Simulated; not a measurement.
# GaN (F-43m): Sb_N, q = −1, part 2 of 2

How does the lattice of GaN (F-43m) respond to Sb_N at charge −1, and which states lie at the filling edge? The model is a cell of 54 host atoms with 1 N taken out and 1 Sb put in.

Plane-wave PAW DFT, r2SCAN; relaxation and single points of a defect supercell at fixed charge in a uniform background.

So far: Set-up; Relaxation, r2SCAN.

### Step 3. Levels and charges at this geometry

Level of this step: plane-wave PAW DFT, r2SCAN; single point of a charged defect supercell on the structure relaxed with r2SCAN; PAW set soft_1.

This run also reports how far each state near the gap is spread, and the spin density at the nuclei.

qm1_M1.point/input.yaml

```yaml
crystal:
  checkpoint: "../qm1_M1.relax.run"
  host: checkpoint
total_charge: -1
basis:
  ecutwfc: 500
  xc_grid: 2
hamiltonian:
  xc: r2scan
  pseudopotentials: { kind: paw, paw: { folder: soft_1 } }
kpoints:
  mp_grid: { grid: [2, 2, 2], shift: [0.5, 0.5, 0.5] }
magnetization:
  spin_polarized: true
  initial_magnetization: 1
  spin_locking: { lock_magnetization: hard }
scf:
  occupations: { method: fixed }
  max_iter: 60
output:
  forces: true
  eigenvalues: true
  charged_corrections:
    epsilon: 6.0
    static_epsilon: 10.56
    defect_position: [0.416667, 0.416667, 0.416667]
  eigenstates: { localisation: true }
  populations: true
  efg: {}
  band_densities: [{ bands: [v1, v1] }, { bands: [c1, c1] }]
  write_density: true
  write_potential: true
  volumetric_format: npy
checkpoint:
  read: "../qm1_M1.relax.run"
  write: "../qm1_M1.point.run"
  compress: false
  write_wavefunctions: false
  write_every: 100000
```

The run is started by

```bash
> dft run input.yaml --threads 4 --pin off --max-ram 15073MiB --backend cpu --events-out ev --progress --plain --runs-dir out
```

Numbers of over 12 decimals in the logs are rounded to 6 here.

What it wrote:

```text
[...]
crystal.checkpoint: the structure is that of <dir>, a `relax` run, at its step 6: its result, under r2scan at a charge of -1 e; 54 atoms read, 0 with a starting moment; crystal.structure_sha256 for this input is
Sb: output.efg is read without spin–orbit coupling, which moves field gradients at and beside such atoms by some per cent and up to a factor of two; PAW files take it under magnetization.noncollinear and magnetization.spin_orbit
[...]
Crystal: 54 atoms, lattice volume = 614.353 Å³
Basis set: ecut = 500 eV, 15593 PW (Γ), exchange–correlation on 144×144×144 points (8 copies of the dense FFT grid, shifted against one another)
Bands: 303, of which v1, the nominal top of the filled ones, is band 249 counted from 1 (248 counted from 0)
Symmetry: 1 space group operations
[...]
k-points: 4 of 8 (time reversal used)
[...]
Stability of the state it starts from, as read at its close in the collinear treatment: not read, because the mixer in use, unlike msr1, does not test its closes by its own steps (another_mixer); its run was given moments
Starting moments: Σ|m| = 1 μB on 54 of 54 sites; this step starts from the density that it was given
[...]
SCF iter   1: F=—  HF=-118855.821017 eV  |F-HF|=—  |Δ(HF+E_count)|=         —  Δρ=6.85e-7 (↑6.85e-7 ↓6.62e-7)  dr2=1.34e-8  dr2_τ=3.70e-11  dr2_m=1.66e-11  M=1.000 μB ∫|m|=1.060 μB  β_m=1.20  ethr=8.55e-12  ⟨swp⟩=3.0  Hψ=5976  notcnv=0
[...]
SCF iter   2: F=-118855.821017 eV  HF=-118855.821017 eV  |F-HF|=2.95e-9  |Δ(HF+E_count)|=   2.36e-9  Δρ=5.45e-7 (↑5.45e-7 ↓5.44e-7)  dr2=8.91e-9  dr2_τ=2.35e-11  dr2_m=9.71e-13  M=1.000 μB ∫|m|=1.060 μB  ethr=2.70e-12  ⟨swp⟩=6.0  Hψ=11024  notcnv=0
SCF 1 converged in 2 iterations: F = -118855.821017 eV  dr2 = 8.91e-9
[...]
this state was not tested for a lower state beside it, because the mixer in use, unlike msr1, does not test its closes by its own steps (another_mixer; see scf.mixing.algorithm and scf.lower_state_search)
SCF converged after 2 iterations
Magnetization: 1.0000 μB (249.0000 up, 248.0000 down)
Absolute magnetization: 1.0494 μB (∫|ρ↑−ρ↓|, with the PAW one-centre terms)
[...]
Per-site moments (μB) at R_I (Å): [(0.00204813, 0.801169), (0.023069, 0.801169), (0.00272127, 0.781836), [... 51 left out ...]
Free energy (F): -118855.821017 eV
[...]
Internal energy: -118855.821017 eV  (E = F + TS)
E sigma→0 (E₀):  -118855.821017 eV
Fermi energy:    13.080174 (↑ 13.430513, ↓ 11.083901) eV
[...]
--- Forces (eV/Å), atoms counted from 1 ---
  atom   1  Ga    -0.00133838    -0.00420591     0.00108726
  atom   2  N      0.00429354     0.00060049     0.00371108
  [... 7 atoms left out ...]
  atom  10  N      0.01500509    -0.00051057    -0.00003917
  [... 1 atom left out ...]
  atom  12  N      0.00109799     0.00733277    -0.00026113
  [... 9 atoms left out ...]
  atom  22  N      0.00184523     0.01207954    -0.00038610
  [... 1 atom left out ...]
  atom  24  N      0.00944894    -0.00457588    -0.00167297
  [... 1 atom left out ...]
  atom  26  N      0.00212346    -0.00189175     0.01430960
  atom  27  Ga    -0.01190350    -0.00615386    -0.01030622
  atom  28  Sb     0.00814878    -0.00094373     0.01023129
  atom  29  Ga    -0.00895191    -0.00497001     0.00399659
  [... 3 atoms left out ...]
  atom  33  Ga    -0.00955585     0.01075614    -0.01120156
  [... 11 atoms left out ...]
  atom  45  Ga     0.00673848    -0.00296207    -0.00615803
  [... 9 atoms left out ...]
  max |Σ_I F_I| component: 4.40e-3 eV/Å
--- PAW observables at the nuclei: V_zz in 10²¹ V/m², potentials from the cell's mean, atoms counted from 1 ---
  [... 18 lines on atoms farther from the defect left out ...]
  atom  10  N  V_zz =    -2.704471   η = 0.6732   by run symmetry: allowed
            electrostatic potential = -518.725607 V   contact ρ = 1412.732490 e/Å³   contact ρ_s (e/Å³): all electrons +0.543218, valence +0.532182
  [... 2 lines on atoms farther from the defect left out ...]
  atom  12  N  V_zz =    -2.851591   η = 0.6226   by run symmetry: allowed
[...]
atom  22  N  V_zz =    -2.705765   η = 0.6737   by run symmetry: allowed
[...]
atom  24  N  V_zz =    -2.851850   η = 0.6223   by run symmetry: allowed
[...]
atom  26  N  V_zz =    -2.703605   η = 0.6735   by run symmetry: allowed
[...]
atom  27  Ga V_zz =    -0.460959   η = 0.0757   by run symmetry: allowed
[...]
atom  28  Sb V_zz =    +0.463123   η = 0.0968   by run symmetry: allowed
[...]
atom  29  Ga V_zz =    -0.510167   η = 0.0759   by run symmetry: allowed
[...]
atom  33  Ga V_zz =    -0.482237   η = 0.1043   by run symmetry: allowed
[...]
atom  45  Ga V_zz =    -0.504878   η = 0.1124   by run symmetry: allowed
[...]
--- Charged-cell corrections in eV (Makov–Payne, q = -1.000 e, ε = 6.000 of the electrons, 10.560 with the ions) ---
[...]
E_corr1          = +0.407697  (monopole, q²α_M/2εL)
  F Makov-Payne    = n/a  (the rows are of the electrons' constant alone; dft place-levels tells what screens the charge)
[...]
--- Band table (eV; the first three rows and the last of 8) ---
[...]
[... further k-points left out ...]
--- Löwdin populations: 54 sites ---
  site symbol       q [e]    m [muB]
     0     Ga     12.1806     0.0096
     1      N      5.8197     0.0289
  [... 7 atoms left out ...]
     9      N      5.8209     0.0169
  [... 1 atom left out ...]
    11      N      5.8211     0.0162
  [... 9 atoms left out ...]
    21      N      5.8209     0.0169
  [... 1 atom left out ...]
    23      N      5.8211     0.0162
  [... 1 atom left out ...]
    25      N      5.8209     0.0169
    26     Ga     12.4461     0.0433
    27     Sb     14.8472    -0.0032
    28     Ga     12.4441     0.0383
  [... 3 atoms left out ...]
    32     Ga     12.4436     0.0376
  [... 11 atoms left out ...]
    44     Ga     12.4439     0.0377
  [... 9 atoms left out ...]
  spilling = 0.001776 (of n_electrons = 497.000000)
--- Band densities, each state counted as filled ---
  window                                       electrons  max residual (eV)  cut levels
  bands: [v1, v1]                    1.000000 + 1.000000             1.2e-5           0
  bands: [c1, c1]                    1.000000 + 1.000000             1.4e-5           0
```

Wall time 2.5 min (4 threads of Arm Neoverse V1, shared host); peak memory 4.9 GiB; 9.1 min of CPU time.

From eigenstates.tsv, first k-point; energies on the run's zero. The participation number counts the atoms that a state is spread over, of 54; bands count from 0.

```tsv
spin	band	energy (eV)	occupation	participation	largest share on	share
down	242	9.285	1.00	30.5	N54	0.07
down	243	9.664	1.00	28.5	N6	0.06
down	244	9.664	1.00	28.5	N52	0.06
down	245	10.632	1.00	7.6	Sb28	0.29
down	246	11.083	1.00	7.8	Sb28	0.28
down	247	11.084	1.00	7.8	Sb28	0.28
down	248	12.730	0.00	52.2	N2	0.03
down	249	14.076	0.00	38.3	Ga27	0.09
down	250	14.250	0.00	32.7	Ga29	0.09
down	251	14.252	0.00	32.7	Ga33	0.08
down	252	14.488	0.00	43.4	Ga27	0.06
up	243	9.637	1.00	28.4	N6	0.06
up	244	9.637	1.00	28.4	N52	0.06
up	245	10.606	1.00	7.6	Sb28	0.29
up	246	11.058	1.00	7.8	Sb28	0.28
up	247	11.059	1.00	7.8	Sb28	0.28
up	248	12.597	1.00	51.3	N2	0.03
up	249	13.882	0.00	32.8	Ga27	0.11
up	250	14.065	0.00	29.1	Ga29	0.11
up	251	14.069	0.00	29.1	Ga33	0.09
up	252	14.367	0.00	44.3	Ga27	0.06
up	253	14.756	0.00	41.8	Ga35	0.05
```

Valence electrons by atom (Löwdin), nearest atoms first, with the excess over far atoms of the same element, which can also hold differences between inequivalent host sites (the log counts sites from 0):

```tsv
atom	distance from the centre (Å)	electrons	excess
Sb28	0.01	14.847	-
Ga27	2.33	12.446	0.256
Ga29	2.34	12.444	0.254
Ga45	2.34	12.444	0.254
Ga33	2.34	12.444	0.254
N22	3.26	5.821	0.002
N10	3.26	5.821	0.002
N24	3.26	5.821	0.003
```

The atoms' spheres hold 0.45 of the 1 μB, none over 0.03 μB.

Contact couplings A = (2/3) μ0 ge μB gN μN ρs / (2S h), for each element's most abundant magnetic isotope:

```tsv
atom	isotope	distance from the centre (Å)	contact spin density (e/Å³)	A (MHz)
Ga27	69Ga	2.33	1.06	169.2
Ga29	69Ga	2.34	1.01	161.2
Ga45	69Ga	2.34	0.992	158.1
Ga33	69Ga	2.34	0.991	158.0
Ga47	69Ga	3.73	0.602	96.0
Ga35	69Ga	3.74	0.602	95.9
Ga23	69Ga	3.73	0.600	95.7
Ga11	69Ga	3.73	0.600	95.7
Ga51	69Ga	3.74	0.598	95.4
Ga39	69Ga	3.73	0.598	95.3
```

Spin density in the ac plane at fractional y = 0.417, through the centre, with atoms of N and Sb within 0.45 Å of it.

Ten even steps from '0' (-0.06 × 1e-2 e/Å³) to '9' (3.68 × 1e-2 e/Å³), each cell a mean:
```
000000000000000011100000000
000000000000000000000000000
000000000000000000000000000
000001000000000000000000000
133000100132000000243100000
016500000155100000156410000
003520000025200000025620000
000110000001100011001210001
100000000000000011100000001
110000000000000001100000001
000000000000000000000000000
000000000000000000000000000
001000000000000000010000000
125410000000000000144200000
026620000000000000026410000
001100000000000000000100000
000000000000000000000000000
000000000000000000000000000
000001100000000000000010000
010000000000000000000000000
265100000143100000133000000
169710000167300000047400000
026830000023000010001320000
001210000001000011000010000
```
Columns run along a (9.5 Å), rows up along c (9.5 Å). Atoms in or near the plane, at fractional coordinates: N at (0.08, 0.08), N at (0.07, 0.42), N at (0.07, 0.76), N at (0.42, 0.07), Sb at (0.42, 0.42), N at (0.42, 0.76), N at (0.76, 0.07), N at (0.76, 0.42), N at (0.75, 0.75).

Electrostatic potential energy in the ac plane at fractional y = 0.417, through the centre, with atoms of N and Sb within 0.45 Å of it. With pseudopotentials it is smooth inside the atoms' cores, unlike the true potential.

Ten even steps from '_' (-39 eV) to '@' (14 eV), each cell a mean:
```
%%##@@@@@@@@##%%@@%%##@@@@@@@@##%%@@%%##%%@@@@@@%%%%@@
####%%@@@@@@%%########%%@@@@@@@@########%%@@@@@@@@####
##%%%%@@@@@@@@@@%%##%%@@@@@@@@@@@@%%####%%@@@@@@@@@@%%
####%%@@@@@@@@@@@@%%##%%@@@@@@@@@@@@%%##%%@@@@@@@@@@@@
==..::##@@@@@@@@@@++..::**@@@@@@@@@@**::--##@@@@@@@@@@
++____::%%%%%%%%%%##..__..**@@@@@@@@**..__..##@@@@@@@@
%%==....**%%######%%++....++%%######%%==____++%%######
##%%##**%%%%########%%%%**##%%##%%%%##%%**++##%%##%%%%
%%##@@@@@@@@%%######%%@@@@@@@@##%%@@%%##@@@@@@@@##%%@@
####%%@@@@@@@@@@%%%%%%@@@@@@@@@@########%%@@@@@@@@####
##%%%%@@@@@@@@@@%%##%%%%@@@@@@@@@@%%####%%@@@@@@@@@@%%
%%##@@@@@@@@@@%%**==--++##@@@@@@@@@@%%##%%@@@@@@@@@@@@
==::--%%@@@@@@%%++::::::--**@@@@@@@@##::::**@@@@@@@@@@
++____--%%@@@@@@**::::::::--##@@@@@@##::____**@@@@@@@@
##--__..**@@@@%%%%++::::::::++%%@@@@@@**..__--%%%%##%%
##%%**++##%%####%%%%++--::::++%%%%####%%##++**%%####%%
%%##%%@@@@%%######%%%%##****##%%%%######%%@@@@@@##%%@@
####%%@@@@@@%%######%%@@@@@@@@@@@@########%%@@@@%%####
##%%%%@@@@@@@@%%####%%@@@@@@@@@@@@@@%%####%%@@@@@@@@%%
%%##%%@@@@@@@@@@@@%%%%@@@@@@@@@@@@@@@@%%%%@@@@@@@@@@@@
**::--##@@@@@@@@@@**--==%%@@@@@@@@@@##====##@@@@@@@@@@
**..__..##@@@@@@@@**..__::%%@@@@@@@@##..__..##@@@@@@@@
%%==____++%%######%%--____++%%######%%==____==%%######
##%%**++##%%####%%####++==**%%####%%##%%**==++%%####%%
```
Columns run along a (9.5 Å; values clipped at the 3rd and 97th percentile), rows up along c (9.5 Å). Atoms in or near the plane, at fractional coordinates: N at (0.08, 0.08), N at (0.07, 0.42), N at (0.07, 0.76), N at (0.42, 0.07), Sb at (0.42, 0.42), N at (0.42, 0.76), N at (0.76, 0.07), N at (0.76, 0.42), N at (0.75, 0.75).

Valence density in the ac plane at fractional y = 0.417, through the centre, with atoms of N and Sb within 0.45 Å of it. It is the smooth field of the valence electrons, not physical close to the nuclei.

Ten steps, logarithmic in the rise over the least value, from '_' (0 e/Å³) to '@' (14 e/Å³), each cell a mean:
```
==::::::::::::--====--------::::--++==::::------::--==
--::..........::----::..........::----::..........::--
----::________..::----::..______..::--::..________..::
====--::______..::======::______..::====--::______..--
++****==::......::++****++::..__..::++****==::____..--
++******==::::::::==******==::....::++******==::....--
==++****++--::------++****++--::::::--++****++--::::::
----======--::----::--======------==----==++==------==
==::::::::..::::--::::..::::::::--++==::::::::::::--++
--::..______..::::::::..______..::----::....__....::--
--::..________::::----::..______..::----::________..::
====--..______::--==++==::..______::--==--::______..--
++**++==..____::--**%%%%**--..____::==****++::..__..--
++******--....::--**@@@@%%++--....::==******++::....--
==******++--::::::==##@@@@##==::::::--++******==::::::
--====++==--::::::--==**##**==--::::::--==++==--------
==::::::::::::----::::--------::::------::::::::::--==
--::........::----::::..........::::----::........::--
--::..______..::::::::..________....::::::..______..::
====--::______..::------..________::------::______..::
++****==::____..::==**++==..______::==++++==::..__..::
++******==::....::++******==::....::==******==::....::
--++****++--::::::==******++--::::::--++****++--::::::
----==++==------==--==++++++------==----++++++==----==
```
Columns run along a (9.5 Å), rows up along c (9.5 Å). Atoms in or near the plane, at fractional coordinates: N at (0.08, 0.08), N at (0.07, 0.42), N at (0.07, 0.76), N at (0.42, 0.07), Sb at (0.42, 0.42), N at (0.42, 0.76), N at (0.76, 0.07), N at (0.76, 0.42), N at (0.75, 0.75).

From the caveats of place-levels on the r2SCAN run of this state at a 2×2×2 shifted mesh, each cut to its opening words:

- charge −1 (1 μB): it parts from the run at its places by a charge that spreads by about 2.4 Å along one vector (1.3 Å or more is wide), by its potential at epsilon 6, taken for [...]
- charge −1 (1 μB): a band-filling correction moves a carrier to the host's band edge, which changes its energy by -1.286 eV
- charge −1 (1 μB): its alignment with the host at atomic sites is doubtful: the mean over the far sites moves by +0.1144 eV from their farther parts to their nearer, more than [...]
- charge −1 (1 μB): flagged: stability check not made

### Step 4. Outcome

```
charge                                                                 : −1
total moment                                                           : 1.00 μB, locked in the input
energy gained in the first finished relaxation of this state as set up : 12.51 eV, from the randomly displaced start
largest displacement from the ideal sites                              : 0.39 Å
neighbours of Sb28                                                     : Ga 2.34, Ga 2.34, Ga 2.34, Ga 2.34, N 3.26, N 3.26, N 3.26, N 3.26, N 3.26, N 3.26, N 3.27, N 3.27, N 3.27, N 3.27 Å
move of Sb28 off its site                                              : 0.00 Å
states at the filling edge                                             : highest filled above lowest empty
```

In words: At charge −1 the cell relaxes by 12.51 eV from its start (a figure that depends in part on that start) in its first finished relaxation; after the last one (r2SCAN) atoms stand up to 0.39 Å from the ideal sites. place-levels (r2SCAN) holds charge −1 at 1 μB, and puts (0/−1) at 2.25 eV (with band filling) above the valence top, with a gap of 2.17 eV. The energy fell by 12.510 eV from the randomly displaced start; against the sites as typed, Ga29 ends farthest off, by 0.39 Å, once the mean shift is taken out. Against a neutral run at the same places, place-levels reads the difference in charge as wide (2.44 Å where it is widest against the cell, wide from 1.35 Å); the carrier so read can be that of either run. Under r2SCAN at a 2×2×2 shifted mesh, the highest filled level lies above the lowest empty one, over k-points or spin channels, which fixed occupations don't describe. Under r2SCAN at a 2×2×2 shifted mesh, the place-levels run that reads this state adds a band-filling term of -1.29 eV, which it does where it finds carriers beyond a band edge of the host. Under r2SCAN the spin or a carrier reads as spread out; as far as it is, those hyperfine couplings shrink as the cell grows and aren't those of a centre alone. Keep in mind: r2SCAN makes the gap too small and tends to spread out bound carriers; spin–orbit coupling, which can matter with heavy atoms, is left out.

[Logs are printed without paths, hosts, clocks, repeated set-up lines and the standing remarks that a program may print on its own settings, such as how far it seeks lower states.]

[Hosts, paths, dates, database ids (printed as entryN), source tags and the programs' standing remarks are cut or masked in the printed files.]

[A defect's name tells the site on which it was built; relaxed atoms can leave that site.]

[For some hosts the program warned that the k-mesh of the response run may be too coarse for force constants and the static dielectric constant; such warnings are not shown here.]
